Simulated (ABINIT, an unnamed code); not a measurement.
# Do two plane-wave codes agree on LiTaO3 (R3c)?, part 2 of 2

Wanted: a cross-check of GW on LiTaO3 (R3c) between programs and kinds of potentials.

ABINIT 10.8.3 and the unnamed code; LDA and many-body steps on it, plane waves. Known limits of the many-body steps: not at the basis limit; no spin-orbit coupling.

So far. Step 3 (Screening, 4×4×4 mesh, 232 bands, screening to 141.5 eV): Local fields lower ε∞ by 8 %. Step 4 (ABINIT, norm-conserving, Godby-Needs plasmon pole): The gap on the mesh goes from 3.82 eV to 5.72 eV, a correction of +1.90 eV.

### Step 6. ABINIT, norm-conserving, contour deformation

This step: G0W0 on LDA, plane waves, norm-conserving pseudopotentials.

Input file run.abi:

```
acell 3*1.0 Angstrom
rprim 
  2.576999999999 1.487831643701 4.594333333300
  -2.576999999999 1.487831643701 4.594333333300
  -0.000000000000 -2.975663287402 4.594333333300
ntypat 3
znucl 3 73 8
natom 10
typat 1 1 2 2 3 3 3 3 3 3
xred 
  0.280800000000 0.280800000000 0.280800000000
  0.780800000000 0.780800000000 0.780800000000
  0.000900000000 0.000900000000 0.000900000000
  0.500900000000 0.500900000000 0.500900000000
  0.119270000000 0.363700000000 0.726430000000
  0.726430000000 0.119270000000 0.363700000000
  0.363700000000 0.726430000000 0.119270000000
  0.226430000000 0.863700000000 0.619270000000
  0.863700000000 0.619270000000 0.226430000000
  0.619270000000 0.226430000000 0.863700000000
pp_dirpath "pseudos"
pseudos "Li.upf, Ta.upf, O.upf"
ecut 36
ngkpt 4 4 4
nshiftk 1
shiftk 0 0 0
kptopt 1
chksymbreak 0
istwfk *1
occopt 1
irdwfk 1
optdriver 4
nband 232
gwcalctyp 2
ecutsigx 36
symsigma 1
nkptgw 1
kptgw 
  0.0000000000 0.0000000000 0.0000000000
bdgw 
  33 36
ecuteps 5.2
irdscr 1
gwmem 01
indata_prefix "in"
outdata_prefix "out"
tmpdata_prefix "tmp"
```

Started as:

```bash
> OMP_NUM_THREADS=1 mpirun -n 16 abinit run.abi > log
```

Numbers of over 12 decimals in the logs are rounded to 6 here.

The program printed:

```text
.Version 10.8.3 of ABINIT. v10.8.2 released Aug 2026.

 Symmetries : space group R3 c (#161); Bravais hR (rhombohedral)
[... echo of the input left out ...]
== DATASET  1 ==================================================================
-   mpi_nproc: 16, omp_nthreads: 1 (-1 if OMP is not activated)

--- !DatasetInfo
iteration_state: {dtset: 1, }
dimensions: {natom: 10, nkpt: 13, mband: 232, nsppol: 1, nspinor: 1, nspden: 1, mpw: 7373, }
cutoff_energies: {ecut:  36.0, pawecutdg:  -1.0, }
electrons: {nelect:   6.80000000E+01, charge:   0.00000000E+00, occopt:   1.00000000E+00, tsmear:   1.00000000E-02, }

 SIGMA: Calculation of the GW corrections

 Based on a program developped by R.W. Godby, V. Olevano, G. Onida, and L. Reining.
 Incorporated in ABINIT by V. Olevano, G.-M. Rignanese, and M. Torrent.
.Using double precision arithmetic ; gwpc =  8

[... cell and pseudopotentials left out ...]
--------------------------------------------------------------------------------

 ==== K-mesh for the wavefunctions ====
 Number of points in the irreducible wedge :    13
[... list of points left out ...]
 Together with  6 symmetry operations and time-reversal symmetry
 yields    64 points in the full Brillouin Zone.

 ==== Q-mesh for screening function ====
 Number of points in the irreducible wedge :    13
[... list of points left out ...]
 Together with  6 symmetry operations and time-reversal symmetry
 yields    64 points in the full Brillouin Zone.

 vcoul_init : cutoff-mode = AUXILIARY_FUNCTION
 q-points for optical limit:   1
     1)      0.000010    0.000020    0.000030
 setmesh: FFT mesh size selected  =    60x   60x   60
          total number of points  =       216000

 Number of electrons calculated from density =   68.0000; Expected =   68.0000
[...]
number of symmetry operations                       6
 number of k-points in BZ                           64
 number of q-points in BZ                           64
 number of frequencies for dSigma/dE                 9
 frequency step for dSigma/dE [eV]                0.25
 number of omega for Sigma on real axis              0
 max omega for Sigma on real axis  [eV]           0.00
 zcut for avoiding poles [eV]                     0.10

 EPSILON^-1 parameters (SCR file):
 dimension of the eps^-1 matrix on file            405
 dimension of the eps^-1 matrix used               405
 number of plane-waves for wavefunctions          7325
 number of bands                                   232
 number of q-points in IBZ                          13
 number of frequencies                              24
 number of real frequencies                         16
 number of imag frequencies                          8

 matrix elements of self-energy operator (all in [eV])

 Perturbative Calculation

--- !SelfEnergy_ee
iteration_state: {dtset: 1, }
kpoint     : [   0.000,    0.000,    0.000, ]
spin       : 1
KS_gap     :    3.817
QP_gap     :    5.696
Delta_QP_KS:    1.879
data: !SigmaeeData |
     Band     E0 <VxcDFT>   SigX SigC(E0)      Z dSigC/dE  Sig(E)    E-E0       E
       33   3.889 -19.694 -24.906   4.589   0.743  -0.346 -20.157  -0.463   3.426
       33   0.000   0.000   0.000   0.000   0.000   0.000   0.000   0.000   0.000
       34   3.889 -19.694 -24.906   4.589   0.743  -0.346 -20.157  -0.463   3.426
[...]
36   7.706 -15.964  -9.978  -4.203   0.794  -0.259 -14.548   1.416   9.122
       36   0.000   0.000   0.000   0.000   0.000   0.000   0.000   0.000   0.000

== END DATASET(S) ==============================================================
================================================================================

 -outvars: echo values of variables after computation  --------
           etotal      0.0000000000E+00
            nband         232
             nkpt          13
          spgroup         161
 [... the other variables as echoed above ...]

 Calculation completed.
```

This step gave:

```yaml
g0w0_gap_on_the_points_computed: 5.696 eV
starting_gap_on_the_mesh: 3.817 eV
k_of_the_valence_top: 0, 0, 0
k_of_the_conduction_bottom: 0, 0, 0
z_at_the_valence_top: 0.743
z_at_the_conduction_bottom: 0.794
least_direct_g0w0_gap_on_the_computed_points: 5.696 eV
```

Against G0W0 in ABINIT (4×4×4 mesh, 232 bands, screening to 141.5 eV, Godby-Needs plasmon pole), the gap moves by −0.024 eV.

### Step 7. The unnamed code, norm-conserving, Godby-Needs plasmon pole

This step: unnamed code; G0W0 on LDA, plane waves, norm-conserving pseudopotentials.

Now the one-shot GW correction: screening in the RPA, then the self-energy of the levels asked for.

Input file input.yaml:

```yaml
crystal:
  lattice:
    - [2.577, 1.4878316437, 4.5943333333]
    - [-2.577, 1.4878316437, 4.5943333333]
    - [0.0, -2.9756632874, 4.5943333333]
  atoms:
    - { symbol: Li, position: [0.2808, 0.2808, 0.2808] }
    - { symbol: Li, position: [0.7808, 0.7808, 0.7808] }
    - { symbol: Ta, position: [0.0009, 0.0009, 0.0009] }
    - { symbol: Ta, position: [0.5009, 0.5009, 0.5009] }
    - { symbol: O, position: [0.11927, 0.3637, 0.72643] }
    - { symbol: O, position: [0.72643, 0.11927, 0.3637] }
    - { symbol: O, position: [0.3637, 0.72643, 0.11927] }
    - { symbol: O, position: [0.22643, 0.8637, 0.61927] }
    - { symbol: O, position: [0.8637, 0.61927, 0.22643] }
    - { symbol: O, position: [0.61927, 0.22643, 0.8637] }
kpoints:
  mp_grid: { grid: [4, 4, 4] }
hamiltonian:
  xc: lda
  pseudopotentials: { kind: nc, accuracy: standard }
scf:
  occupations: { method: fixed }
gw:
  n_empty_bands: 198
  ecut_chi: 141.5
  qp_bands: [v2, c2]
  qp_kpoints: [[0.0, 0.0, 0.0]]
  screening: { model: godby_needs }
  pair_densities: pseudo
  plasmon_pole_fit_frequency: 29.7845
basis:
  ecutwfc: 979.61
```

Started as:

```bash
> dft run input.yaml --threads 16 --pin off --max-ram 29491MiB --backend cpu --events-out ev --progress --plain --runs-dir out
```

The program printed:

```text
Warning: basis.ecutwfc = 979.61 eV is below the records' recommended 1142.878222 eV, and the density's cutoff is lower with it unless basis.ecutrho_ratio is high enough to keep the records' density cutoff: compare with a run at a higher cutoff
Engine: dft, aarch64-unknown-linux-gnu
Pseudopotentials: kind: nc
Pseudopotential: Li, nc, valence charge 3, recommended cutoff 1006.821291 eV (normal), Li.nc.paw (PseudoDojo's, or run here from an input of PseudoDojo's; its table is named by hamiltonian.pseudopotentials.accuracy)
Pseudopotential: Ta, nc, valence charge 13, recommended cutoff 789.130201 eV (normal), Ta.nc.paw (PseudoDojo's, or run here from an input of PseudoDojo's; its table is named by hamiltonian.pseudopotentials.accuracy)
Pseudopotential: O, nc, valence charge 6, recommended cutoff 1142.878222 eV (normal), O.nc.paw (PseudoDojo's, or run here from an input of PseudoDojo's; its table is named by hamiltonian.pseudopotentials.accuracy)
Functional definition: SPW92
  exchange = slater_x
  correlation = pw_c
Crystal: 10 atoms, lattice volume = 105.692 Å³
Basis set: ecut = 979.61 eV, 7325 PW (Γ)
Bands: 44, of which v1, the nominal top of the filled ones, is band 34 counted from 1 (33 counted from 0)
Symmetry: 6 space group operations
Space group: R3c (ITA 161), of the structure as read, at distance tolerance 4.7e-5 Å
k-points: 13 of 64 (time reversal used)
Non-local potential: Li, projectors of the file, l = 0: 2, l = 1: 2
Non-local potential: Ta, projectors of the file, l = 0: 2, l = 1: 2, l = 2: 2, l = 3: 2
Non-local potential: O, projectors of the file, l = 0: 2, l = 1: 2, l = 2: 1
Initial density: superposition of atomic densities (chi_scale 0.1, normalization cell, long waves kept (reshape's long-wave potential 0.00 eV rms))
Initial wavefunctions: pseudopotential atomic-orbital guess
Functional: x = slater, c = lda
SCF iter   1: F=—  HF=-6645.296489 eV  |F-HF|=—  |Δ(HF+E_count)|=         —  Δρ=6.77e-2  dr2=3.88e0  ethr=3.10e-3  ⟨swp⟩=5.0  Hψ=2059  notcnv=0  defer=95
preconditioner: auto → Resta (q_TF=auto, 2.535 Å⁻¹)  ε∞=4.9  [insulator: Δε(μ)=4.294 eV  Ē_g=12.723 eV  n_scr=26 (ndim 8)  ℏωp=25.0 eV  f_vac=0.000  ε∞_Penn≈4.9]
SCF iter   2: F=—  HF=-6644.289107 eV  |F-HF|=—  |Δ(HF+E_count)|=    1.01e0  Δρ=3.49e-2  dr2=7.11e-1  ethr=3.10e-3  ⟨swp⟩=2.0  Hψ=992  notcnv=0  defer=101
SCF iter   3: F=—  HF=-6644.101740 eV  |F-HF|=—  |Δ(HF+E_count)|=   1.87e-1  Δρ=1.45e-2  dr2=1.94e-1  ethr=1.05e-3  ⟨swp⟩=2.4  Hψ=904  notcnv=0  defer=103
SCF iter   4: F=—  HF=-6644.050316 eV  |F-HF|=—  |Δ(HF+E_count)|=   5.14e-2  Δρ=2.29e-3  dr2=5.60e-3  ethr=2.86e-4  ⟨swp⟩=2.8  Hψ=938  notcnv=0  defer=104
SCF iter   5: F=—  HF=-6644.050428 eV  |F-HF|=—  |Δ(HF+E_count)|=   1.13e-4  Δρ=5.29e-4  dr2=3.37e-4  ethr=8.23e-6  ⟨swp⟩=2.8  Hψ=946  notcnv=0  defer=104
SCF iter   6: F=—  HF=-6644.050419 eV  |F-HF|=—  |Δ(HF+E_count)|=   9.35e-6  Δρ=9.84e-5  dr2=6.79e-6  ethr=4.95e-7  ⟨swp⟩=2.8  Hψ=979  notcnv=0  defer=95
SCF iter   7: F=—  HF=-6644.050420 eV  |F-HF|=—  |Δ(HF+E_count)|=   6.23e-7  Δρ=1.91e-5  dr2=3.97e-7  ethr=9.99e-9  ⟨swp⟩=2.8  Hψ=1010  notcnv=0  defer=53
SCF iter   8: F=-6644.050420 eV  HF=-6644.050420 eV  |F-HF|=2.12e-9  |Δ(HF+E_count)|=   4.18e-8  Δρ=3.52e-6  dr2=9.73e-9  ethr=1.47e-10  ⟨swp⟩=12.4  Hψ=2488  notcnv=0
SCF 1 converged in 8 iterations: F = -6644.050420 eV  dr2 = 9.73e-9
NSCF: frozen V_eff on 13 k-points
G₀W₀ screening: q 1/13
[... further progress lines ...]
NSCF: frozen V_eff on 1 k-points
NSCF: frozen V_eff on 1 k-points
[...]
SCF converged after 8 iterations
Free energy (F): -6644.050420 eV
Harris-Foulkes:  -6644.050420 eV  (|F-HF|=2.12e-9)
Internal energy: -6644.050420 eV  (E = F + TS)
E sigma→0 (E₀):  -6644.050420 eV
Fermi energy:    7.177241 eV
--- Per-component energies (eV) ---
  E_band       = -614.491522
  E_kinetic    = 3013.567305
  E_local      = -4590.831743  (includes V_loc(G=0)·N_el)
  E_nonlocal   = -437.658159
  E_hartree    = 1415.582658
  E_xc         = -1560.285525
  E_vxc        = -1430.733935  (∫ρ·V_xc dr)
  E_ewald      = -4484.424955
  E_smearing   = -0.000000  (= −TS)
  E_closure    = -0.000000  (closes the sum)
  Σ components = -6644.050420   (vs F -6644.050420, Δ=0.00e0)
--- Band table (eV; the first three rows and the last of 13) ---
  k-point 0: bands = [... 30 lower, 6.7093, 6.8150, 7.1772, 7.1772, 10.9938, 10.9938, 11.3435, 13.0768, ... 6 higher]
  k-point 1: bands = [... 30 lower, 6.7841, 6.8400, 7.0119, 7.1223, 11.2723, 11.3092, 11.7245, 12.9755, ... 6 higher]
  k-point 2: bands = [... 30 lower, 6.8427, 6.8427, 6.9561, 6.9561, 11.7919, 11.7919, 12.4621, 12.4621, ... 6 higher]
  k-point 12: bands = [... 30 lower, 6.8981, 6.8981, 6.8981, 6.8981, 12.3706, 12.3706, 12.6692, 12.6692, ... 6 higher]
--- G₀W₀: ω_p = 29.7845 eV, 64 q-points, 198 empty bands' worth ---
  eigenvalues of the whole cell's RPA ε∞ on this k-mesh (on a slab, of 1 + 4πα/V) = 4.8691, 4.8691, 4.9629; static W/v taken at q = 0 is 0.204126
  GN-PPA: 4142018/10430665 pairs with Re ω̃² < 0 across q-mesh
  bands read: the sum over 232 bands ends inside a degenerate multiplet in 1 slot, whose members it reads at an even weight; the widest, k=12: bands 231 to 234 (counted from 1) at 2/4 each
    ik  band        ε_KS         Σx   Σc(E_QP)       V_xc       Z   E_QP_lin       E_QP  E_QP is
     0    33      7.1772   -25.0040     4.8151   -19.6941  0.7787     6.6809     6.6825  root
     0    34      7.1772   -25.0040     4.8151   -19.6941  0.7787     6.6809     6.6825  root
     0    35     10.9938    -9.9791    -4.5623   -15.9637  0.8257    12.4243    12.4161  root
     0    36     10.9938    -9.9791    -4.5623   -15.9637  0.8257    12.4243    12.4161  root
```

Run time: 40 s. Hardware: 16 threads; peak memory 5.4 GiB.

Reading the cycles: dr2 is the Hartree energy of the density residual (eV), the measure of convergence; HF is the Harris–Foulkes estimate of the energy, which meets the free energy F at convergence.

This step gave:

```
G0W0 gap on the points computed : 5.734 eV
starting gap on the mesh        : 3.817 eV
Z at the valence top            : 0.7787
Z at the conduction bottom      : 0.8257
k of the valence top            : 0, 0, 0
k of the conduction bottom      : 0, 0, 0
gap by the linearised equation  : 5.743 eV
```

Against G0W0 in ABINIT (4×4×4 mesh, 232 bands, screening to 141.5 eV, Godby-Needs plasmon pole), the gap moves by +0.014 eV.

### Step 8. The unnamed code, PAW, contour deformation

This step: G0W0 on LDA, plane waves, PAW.

Changes to input.yaml since step 7:

```diff
@@ -20,3 +20,2 @@
   xc: lda
-  pseudopotentials: { kind: nc, accuracy: standard }
 scf:
@@ -28,6 +27,2 @@
   qp_kpoints: [[0.0, 0.0, 0.0]]
-  screening: { model: godby_needs }
-  pair_densities: pseudo
-  plasmon_pole_fit_frequency: 29.7845
-basis:
-  ecutwfc: 979.61
+  screening: { model: contour_deformation }
```

The program printed:

```text
[...]
Crystal: 10 atoms, lattice volume = 105.692 Å³
Basis set: ecut = 420 eV, 2079 PW (Γ)
Bands: 44, of which v1, the nominal top of the filled ones, is band 34 counted from 1 (33 counted from 0)
Symmetry: 6 space group operations
[...]
k-points: 13 of 64 (time reversal used)
[...]
SCF iter   1: F=—  HF=-23112.874648 eV  |F-HF|=—  |Δ(HF+E_count)|=         —  Δρ=2.06e-2  dr2=4.28e-1  ethr=1.77e-3  ⟨swp⟩=5.0  Hψ=2098  notcnv=0  defer=94
[...]
SCF iter   7: F=-23112.765762 eV  HF=-23112.765762 eV  |F-HF|=3.67e-9  |Δ(HF+E_count)|=   1.04e-8  Δρ=3.45e-6  dr2=1.50e-8  ethr=1.47e-10  ⟨swp⟩=11.5  Hψ=2108  notcnv=0
SCF 1 converged in 7 iterations: F = -23112.765762 eV  dr2 = 1.50e-8
[...]
NSCF: frozen V_eff on 13 k-points
G₀W₀ screening: q 1/13
[... further progress lines ...]
[...]
SCF converged after 7 iterations
Free energy (F): -23112.765762 eV
[...]
Internal energy: -23112.765762 eV  (E = F + TS)
E sigma→0 (E₀):  -23112.765762 eV
Fermi energy:    7.294415 eV
[...]
--- Band table (eV; the first three rows and the last of 13) ---
  k-point 0: bands = [... 30 lower, 6.8225, 6.9414, 7.2944, 7.2944, 11.0898, 11.0898, 11.4427, 13.1785, ... 6 higher]
  k-point 1: bands = [... 30 lower, 6.9021, 6.9575, 7.1213, 7.2350, 11.3689, 11.4055, 11.8225, 13.0758, ... 6 higher]
  k-point 2: bands = [... 30 lower, 6.9593, 6.9593, 7.0670, 7.0670, 11.8889, 11.8889, 12.5634, 12.5634, ... 6 higher]
  k-point 12: bands = [... 30 lower, 7.0103, 7.0103, 7.0103, 7.0103, 12.4670, 12.4670, 12.7704, 12.7704, ... 6 higher]
--- G₀W₀: contour deformation, 6 samples at zero and on the imaginary axis and 0 off it, 64 q-points, 198 empty bands' worth ---
[...]
0    33      7.2944   -25.9467     4.6813   -20.9754  0.7436     7.0031     7.0043  root
     0    34      7.2944   -25.9467     4.6813   -20.9754  0.7436     7.0031     7.0043  root
     0    35     11.0898   -13.6322    -4.5450   -19.5949  0.7968    12.5324    12.5075  root
     0    36     11.0898   -13.6322    -4.5450   -19.5949  0.7968    12.5324    12.5075  root
```

The job ended after 44 s (16 threads; peak memory 2.7 GiB).

This step gave:

```yaml
g0w0_gap_on_the_points_computed: 5.503 eV
starting_gap_on_the_mesh: 3.795 eV
z_at_the_valence_top: 0.7436
z_at_the_conduction_bottom: 0.7968
k_of_the_valence_top: 0, 0, 0
k_of_the_conduction_bottom: 0, 0, 0
gap_by_the_linearised_equation: 5.529 eV
```

Against G0W0 in ABINIT (4×4×4 mesh, 232 bands, screening to 141.5 eV, contour deformation), the gap moves by −0.193 eV.

### Step 9. The unnamed code, norm-conserving, contour deformation

This step: G0W0 on LDA, plane waves, norm-conserving pseudopotentials.

Changes to input.yaml since step 8:

```diff
@@ -20,2 +20,3 @@
   xc: lda
+  pseudopotentials: { kind: nc, accuracy: standard }
 scf:
@@ -28 +29,4 @@
   screening: { model: contour_deformation }
+  pair_densities: pseudo
+basis:
+  ecutwfc: 979.61
```

The program printed:

```text
[...]
Crystal: 10 atoms, lattice volume = 105.692 Å³
Basis set: ecut = 979.61 eV, 7325 PW (Γ)
Bands: 44, of which v1, the nominal top of the filled ones, is band 34 counted from 1 (33 counted from 0)
Symmetry: 6 space group operations
[...]
k-points: 13 of 64 (time reversal used)
[...]
k-point 12: bands = [... 30 lower, 6.8981, 6.8981, 6.8981, 6.8981, 12.3706, 12.3706, 12.6692, 12.6692, ... 6 higher]
[...]
0    33      7.1772   -25.0040     4.7863   -19.6941  0.7443     6.6495     6.6537  root
     0    34      7.1772   -25.0040     4.7863   -19.6941  0.7443     6.6495     6.6537  root
     0    35     10.9938    -9.9791    -4.6194   -15.9637  0.7962    12.3819    12.3590  root
     0    36     10.9938    -9.9791    -4.6194   -15.9637  0.7962    12.3819    12.3590  root
[key lines of the parts left out:]
SCF converged after 8 iterations
Free energy (F): -6644.050420 eV
Fermi energy:    7.177241 eV
```

Elapsed: 58 s, on 16 threads; peak memory 5.3 GiB.

This step gave:

| Property | Result |
| --- | --- |
| G0W0 gap on the points computed | 5.705 eV |
| starting gap on the mesh | 3.817 eV |
| k of the valence top | 0, 0, 0 |
| k of the conduction bottom | 0, 0, 0 |
| gap by the linearised equation | 5.732 eV |

Against G0W0 in ABINIT (4×4×4 mesh, 232 bands, screening to 141.5 eV, contour deformation), the gap moves by +0.009 eV.

### Step 10. The runs together

Times are wall times on the hardware named with each run, good to a factor of about two.

```csv
run,mesh,bands,screening cutoff (eV),DFT gap (eV),gap on the mesh (eV),direct (eV),ε∞ used,time
"ABINIT, norm-conserving, Godby-Needs plasmon pole",4×4×4,232,141.5,3.817,5.720,5.720,4.92,-
"ABINIT, norm-conserving, contour deformation",4×4×4,232,141.5,3.817,5.696,5.696,4.97,-
"unnamed code, norm-conserving, Godby-Needs plasmon pole",4×4×4,232,141.5,3.817,5.734,-,4.90,40 s
"unnamed code, PAW, contour deformation",4×4×4,232,141.5,3.795,5.503,-,4.95,44 s
"unnamed code, norm-conserving, contour deformation",4×4×4,232,141.5,3.817,5.705,-,4.90,58 s
```

### Step 11. Summary of results

| Item | Value |
| --- | --- |
| ABINIT, norm-conserving, Godby-Needs plasmon pole | 5.720 eV |
| ABINIT, norm-conserving, contour deformation | 5.696 eV |
| unnamed code, norm-conserving, Godby-Needs plasmon pole | 5.734 eV |
| unnamed code, PAW, contour deformation | 5.503 eV |
| unnamed code, norm-conserving, contour deformation | 5.705 eV |
| known limits | not at the basis limit; no spin-orbit coupling |

What this shows: unnamed code, norm-conserving, Godby-Needs plasmon pole lies +0.014 eV from ABINIT, norm-conserving, Godby-Needs plasmon pole; the starts differ by −0.0003 eV and the shifts by +0.014 eV. The unnamed code solves the quasiparticle equation for its root while ABINIT linearises it; linearised, the unnamed code gives 5.743 eV, +0.023 eV from ABINIT. The unnamed code, PAW, contour deformation lies −0.193 eV from ABINIT, norm-conserving, contour deformation; the starts differ by −0.022 eV and the shifts by −0.171 eV. The unnamed code solves the quasiparticle equation for its root while ABINIT linearises it; linearised, the unnamed code gives 5.529 eV, −0.167 eV from ABINIT. The unnamed code, norm-conserving, contour deformation lies +0.009 eV from ABINIT, norm-conserving, contour deformation; the starts differ by −0.0003 eV and the shifts by +0.010 eV. The unnamed code solves the quasiparticle equation for its root while ABINIT linearises it; linearised, the unnamed code gives 5.732 eV, +0.036 eV from ABINIT. Rows with PAW differ in potentials and in the treatment of core-valence exchange; only pairs with norm-conserving files and the same frequency model test the programs themselves. The unnamed code builds its density on the GW mesh itself and its time holds the whole chain; ABINIT read a density from a denser mesh. Bands and cutoff are finite, so the gap is not at the basis limit. The miss can reach some tenths of an eV and take either sign; the mesh is an error of its own. In the G0W0 runs levels were corrected at 1 k point alone, so a gap called «on the mesh» is the least over those, and an edge elsewhere would be missed. The many-body steps are scalar-relativistic: spin-orbit coupling is not in them.

[Paths, hosts, dates, memory and timing lines, banners, echoed tables and standing remarks are left out of the program output.]

[Logs are printed without paths, hosts, clocks, repeated set-up lines and the standing remarks that a program may print on its own settings, such as how far it seeks lower states.]

[Runs of the session that timed out or met a known fault of the program may be left out.]

[Hosts, paths, dates, database ids (printed as entryN), source tags and the programs' standing remarks are cut or masked in the printed files.]

[G0W0 gaps are taken among the corrected bands and points alone; a level outside them can change the order at an edge.]

[Where the unnamed code stands beside ABINIT at settings called matched, ABINIT's density can come from a denser mesh and the files from another edition; pairs whose starting gaps differed by over 0.03 eV were left out, so agreement reads better than it is.]
